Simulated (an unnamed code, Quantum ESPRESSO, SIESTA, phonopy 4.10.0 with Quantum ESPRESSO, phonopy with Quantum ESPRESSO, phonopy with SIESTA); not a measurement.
# KCl: vibrational entropy S against temperature, fitted and tested on a withheld row

System: KCl, 1 K and 1 Cl in the cell, space group Pm-3m. Cell as run: a = 3.634, b = 3.634, c = 3.634 Å, angles 90.0, 90.0, 90.0°, 2 atoms.

Method: DFT LDA, plane waves, GBRV ultrasoft pseudopotentials (phonopy 4.10.0 with Quantum ESPRESSO 7.5). Settings shared by all rows: X LDA, P GBRV ultrasoft, cutoff 40 Ry, smearing width 0.002 Ry, 3×3×3 k-mesh, own relaxed cell on, 2×2×2 supercell, displacement 0.02 Å, n displaced cells 2. These are harmonic frequencies at zero temperature: anharmonic shifts and linewidths and thermal expansion are left out. The q mesh stands for a supercell only 7.3 Å across, so branches between the solved wavevectors are rough. The structure comes from a database and need not be the phase that is stable at ambient conditions.

Harmonic thermodynamic functions per atom, summed by phonopy over a mesh off the zone centre; melting is ignored.

The table, with one value held back:

| temperature (K) | vibrational entropy S (J/mol-atom/K) |
| --- | --- |
| 0 | 0.00 |
| 50 | 4.59 |
| 100 | 15.08 |
| 200 | 30.10 |
| 300 | 39.76 |
| 400 | ? |
| 500 | 52.26 |
| 600 | 56.76 |
| 700 | 60.58 |
| 800 | 63.90 |
| 900 | 66.82 |
| 1000 | 69.44 |

Fit the rows given and predict the vibrational entropy S at temperature = 400 K.

**Law.** At high temperature the harmonic entropy is S = 3R [ln(T/θ₀) + 1] + b/T², with kθ₀ the geometric mean of ħω, so S − 3R ln T is a straight line in 1/T² (3R = 24.943 J/(mol K), T in K). Only rows from 300 K up are used. In symbols, S − 3R ln T = c0 + c1 (10⁴/T²), with vibrational entropy S in J/mol-atom/K.

**Fit.** Least squares on 7 rows: the means are 0.0338953 for 10⁴/T² and -102.778 for S − 3R ln T; the sums about the means are Sxx = 0.00758787 and Sxy = 0.0262658. So c1 = Sxy/Sxx = 3.4616 and c0 = -102.778 − c1 × 0.0338953 = -102.896.

| temperature (K) | 10⁴/T² | S − 3R ln T | computed | fit | computed − fit |
| --- | --- | --- | --- | --- | --- |
| 300 | 0.11111 | -102.5117 | 39.76 | 39.760 | 0.000 |
| 500 | 0.04 | -102.7535 | 52.26 | 52.256 | 0.004 |
| 600 | 0.027778 | -102.8012 | 56.76 | 56.761 | -0.001 |
| 700 | 0.020408 | -102.8262 | 60.58 | 60.581 | -0.001 |
| 800 | 0.015625 | -102.8369 | 63.90 | 63.895 | 0.005 |
| 900 | 0.012346 | -102.8549 | 66.82 | 66.822 | -0.002 |
| 1000 | 0.01 | -102.8629 | 69.44 | 69.442 | -0.002 |

The intercept is 3R (1 − ln θ₀), so θ₀ = exp(1 − c0/3R) = 168 K, or 117 cm⁻¹.

**Prediction.** At temperature = 400 K, 10⁴/T² = 0.0625, the fit gives S − 3R ln T = -102.6796, so the law predicts 46.768 J/mol-atom/K. The computed value is 46.77 J/mol-atom/K, within one unit of its last digit of the prediction. The row lies between fitted rows, so this is an interpolation.

The run (Quantum ESPRESSO, forces on displaced supercells, LDA, KCl, 2 atoms in the unit cell, k-mesh 3×3×3, supercell 2×2×2) took 7.9 min on 4 threads of Intel Xeon at 2.50GHz (Skylake/Cascade Lake), shared host.

[Hosts, paths, dates, database ids (printed as entryN), source tags and the programs' standing remarks are cut or masked in the printed files.]
